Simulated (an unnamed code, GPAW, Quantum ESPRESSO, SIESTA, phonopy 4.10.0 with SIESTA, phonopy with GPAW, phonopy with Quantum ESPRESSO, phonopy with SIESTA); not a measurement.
# ZrPbO3 (Pm-3m): zone-centre modes from displaced atoms, part 2 of 2

Is this structure of ZrPbO3 (Pm-3m) stable at the zone centre, and do the programs agree?

Quantum ESPRESSO 7.5; DFT LDA, scalar-relativistic, plane waves, PseudoDojo norm-conserving pseudopotentials (first level; the others are named where they enter).

So far, highest optical zone-centre mode (no LO-TO term) (cm⁻¹): step 5 (from forces to phonons, Quantum ESPRESSO LDA (own cell)) 578; step 8 (from forces to phonons, GPAW LDA (own cell)) 555.

## 10. Displaced cells, SIESTA LDA DZP

Strictly confined atomic orbitals (DZP) keep the basis small; forces then carry an error of the basis and a ripple from the real-space grid.

This step: DFT LDA, numerical atomic orbitals (DZP), PseudoDojo norm-conserving pseudopotentials converted to PSML (SIESTA 5.4.2).

The input, forces.py:

```python
import os
import numpy as np
from ase.io import read, write
from ase.units import Rydberg
from ase.calculators.siesta import Siesta
from ase.calculators.siesta.parameters import Species
from glob import glob

def calculator(label):
    return Siesta(label='siesta', directory=label, command='mpirun -n 4 siesta < PREFIX.fdf > PREFIX.out', xc='PW92', basis_set='DZP',
                  energy_shift=0.01 * Rydberg, mesh_cutoff=800 * Rydberg, spin='non-polarized', pseudo_path=os.path.abspath('pseudo'), symlink_pseudos=True,
                  species=[Species(symbol=e, basis_set='DZP', pseudopotential=e + '.psml') for e in ['Zr', 'Pb', 'O']],
                  fdf_arguments={'kgrid.MonkhorstPack': ['6 0 0 0.0', '0 6 0 0.0', '0 0 6 0.0'], 'SCF.DM.Tolerance': 1e-6, 'MaxSCFIterations': 200, 'SCF.MustConverge': True,
                                 'ElectronicTemperature': '0.01 eV', 'SCF.Mixer.Weight': 0.2, 'SCF.Mixer.History': 8, 'Diag.ParallelOverK': True,
                                 'Grid.CellSampling': ['0.5 0.5 0.0', '0.5 0.0 0.5', '0.0 0.5 0.5']})

forces = []
for name in sorted(glob('POSCAR-*')):
    atoms = read(name, format='vasp')
    atoms.calc = calculator(name.replace('POSCAR', 'disp'))
    forces.append(atoms.get_forces())
    print(name, 'energy', round(atoms.get_potential_energy(), 6), 'eV  largest force', round(float(abs(forces[-1]).max()), 5), 'eV/A', flush=True)
np.save('forces.npy', np.array(forces))
```

The input, POSCAR:

```
Zr Pb O 
 1.0000000000000000
     4.1077344000000009    0.0000000000000000    0.0000000000000000
     0.0000000000000000    4.1077344000000009    0.0000000000000000
     0.0000000000000000    0.0000000000000000    4.1077344000000009
 Zr  Pb  O  
   1   1   3
Direct
  0.0000000000000000  0.0000000000000000  0.0000000000000000
  0.5000000000000000  0.5000000000000000  0.5000000000000000
  0.5000000000000000  0.0000000000000000  0.0000000000000000
  0.0000000000000000  0.0000000000000000  0.5000000000000000
  0.0000000000000000  0.5000000000000000  0.0000000000000000
```

The input, displace.py:

```python
import phonopy
from phonopy.interface.calculator import read_crystal_structure, write_supercells_with_displacements

cell, info = read_crystal_structure('POSCAR', interface_mode='vasp')
ph = phonopy.Phonopy(cell, supercell_matrix=[1, 1, 1], primitive_matrix='P')
ph.generate_displacements(distance=0.01)
write_supercells_with_displacements('vasp', ph.supercell, ph.supercells_with_displacements)
ph.save('phonopy_disp.yaml')
print(len(ph.supercells_with_displacements), 'displaced supercells of', len(ph.supercell), 'atoms')
```

Started as:

```
$ python displace.py
$ python forces.py
```

Worked out from the results:

| Quantity | Value |
| --- | --- |
| net force left over, by displaced cell | 4.40e-4, 7.70e-4, 3.10e-4 eV/Å |

The largest force components lie between 0.024 and 0.14 eV/Å.

## 11. Force constants by phonopy, SIESTA LDA DZP

The input, phonons.py:

```python
import numpy as np
import phonopy

ph = phonopy.load('phonopy_disp.yaml', produce_fc=False, is_nac=False)
f = np.load('forces.npy')
ph.forces = f - f.mean(axis=1, keepdims=True)
ph.produce_force_constants()
ph.symmetrize_force_constants()
ph.run_qpoints([[0, 0, 0]])
print('THz', np.round(ph.qpoints.frequencies[0], 3))
ph.set_irreps([0, 0, 0], degeneracy_tolerance=0.05)
ph.show_irreps()
```

Started as:

```
$ python phonons.py
```

Worked out from the results:

```yaml
highest_optical_zone_centre_mode_no_lo_to_term: 623.3 cm⁻¹
lowest_optical_zone_centre_mode: -156.6 cm⁻¹
```

No LO-TO term; unit eigenvectors of the mass-weighted matrix. The modes at Γ (shares of kinetic energy by element, %) (negative means imaginary):

| mode | frequency (cm⁻¹) | symmetry | Zr % | Pb % | O % |
| --- | --- | --- | --- | --- | --- |
| 1 | -156.6 | T1u | 0 | 19 | 81 |
| 2 | -156.6 | T1u | 0 | 19 | 81 |
| 3 | -156.6 | T1u | 0 | 19 | 81 |
| 4 | -93.5 | T2u | 0 | 0 | 100 |
| 5 | -93.5 | T2u | 0 | 0 | 100 |
| 6 | -93.5 | T2u | 0 | 0 | 100 |
| 7 | 0.0 | T1u | 26 | 60 | 14 |
| 8 | 0.0 | T1u | 26 | 60 | 14 |
| 9 | 0.0 | T1u | 26 | 60 | 14 |
| 10 | 133.7 | T1u | 67 | 21 | 12 |
| 11 | 133.7 | T1u | 67 | 21 | 12 |
| 12 | 133.7 | T1u | 67 | 21 | 12 |
| 13 | 623.3 | T1u | 6 | 0 | 94 |
| 14 | 623.3 | T1u | 6 | 0 | 94 |
| 15 | 623.3 | T1u | 6 | 0 | 94 |

The highest optical mode goes from 578 cm⁻¹ in the first level to 623 cm⁻¹ in the same cell.

## 12. The two compared: Quantum ESPRESSO LDA PseudoDojo 72 (own cell) and SIESTA LDA DZP

Worked out from the results:

```
root-mean-square difference : 65.9 cm⁻¹
largest difference          : 121.4 cm⁻¹
```

Optical modes, paired by symmetry label. Frequencies side by side, by row:

| q (reciprocal lattice) | mode | Quantum ESPRESSO LDA PseudoDojo 72 (own cell) (cm⁻¹) | SIESTA LDA DZP (cm⁻¹) |
| --- | --- | --- | --- |
| 0 0 0 | 1 | -141.7 | -156.6 |
| 0 0 0 | 2 | -141.7 | -156.6 |
| 0 0 0 | 3 | -141.7 | -156.6 |
| 0 0 0 | 7 | 27.84 | -93.55 |
| 0 0 0 | 8 | 27.84 | -93.55 |
| 0 0 0 | 9 | 27.84 | -93.55 |
| 0 0 0 | 10 | 153.1 | 133.7 |
| 0 0 0 | 11 | 153.1 | 133.7 |
| 0 0 0 | 12 | 153.1 | 133.7 |
| 0 0 0 | 13 | 578.1 | 623.3 |
| 0 0 0 | 14 | 578.1 | 623.3 |
| 0 0 0 | 15 | 578.1 | 623.3 |

The largest difference on the solved modes is 121.4 cm⁻¹, 21 % of the first level's highest frequency, on a mode that goes from 28 to 94i cm⁻¹.

## 13. All levels side by side

Results are set side by side.

Optical modes at the zone centre, no LO-TO term. Levels:

| level | volume (Å³/atom) | highest (cm⁻¹) | median (cm⁻¹) | lowest optical (cm⁻¹) | imaginary modes |
| --- | --- | --- | --- | --- | --- |
| Quantum ESPRESSO LDA PseudoDojo 72 (own cell) | 13.86 | 578.1 | 90.5 | -141.7 | 3 |
| GPAW LDA 650 (own cell) | 13.73 | 555.3 | 83.3 | -147.4 | 3 |
| SIESTA LDA DZP | 13.86 | 623.3 | 20.1 | -156.6 | 6 |

The highest mode spans 555.3 to 623.3 cm⁻¹ over the rows.

## 14. Outcome

```yaml
space_group_after_relaxation: Pm-3m
highest_and_lowest_optical_mode_quantum_espresso_lda_pseudodojo_72_own_cell: 578 and -142 cm⁻¹
highest_and_lowest_optical_mode_gpaw_lda_650_own_cell: 555 and -147 cm⁻¹
highest_and_lowest_optical_mode_siesta_lda_dzp: 623 and -157 cm⁻¹
highest_optical_zone_centre_mode_no_lo_to_term_first_level: 578.1 cm⁻¹
```

**Reading.** With Quantum ESPRESSO LDA the optical modes of ZrPbO3 at the zone centre run from 142i to 578 cm⁻¹, so the structure is a saddle point at this level. Without the LO-TO term the highest polar mode is the transverse one. In the first level's cell, SIESTA LDA DZP misses Quantum ESPRESSO LDA PseudoDojo 72 by 11 % of its highest frequency (root mean square). Each in its own relaxed cell, GPAW LDA 650 misses Quantum ESPRESSO LDA PseudoDojo 72 by 2.2 % of its highest frequency (root mean square). GPAW LDA 650 (own cell) and SIESTA LDA DZP stand 11 % apart by the same measure. Imaginary modes count as negative numbers here; near zero a small change of the force constants moves a frequency far, so these shares overstate differences in soft modes and another measure could rank the levels otherwise. Every level has imaginary modes at the zone centre, so this structure is a saddle point. No LO-TO term was added to the displaced-cell results, so polar modes near Γ lack their splitting. These are harmonic frequencies at zero temperature: anharmonic shifts and linewidths and thermal expansion are left out. Spin-orbit coupling is left out, which can matter for the heavy elements here. The unnamed code's run uses PAW files made for PBE under another functional. The structure comes from a database and need not be the phase that is stable at ambient conditions.

[Host names and launcher messages were left out of these logs when they were recorded.]

[Logs are printed without paths, hosts, clocks, repeated set-up lines and the standing remarks that a program may print on its own settings, such as how far it seeks lower states.]

[Hosts, paths, dates, database ids (printed as entryN), source tags and the programs' standing remarks are cut or masked in the printed files.]
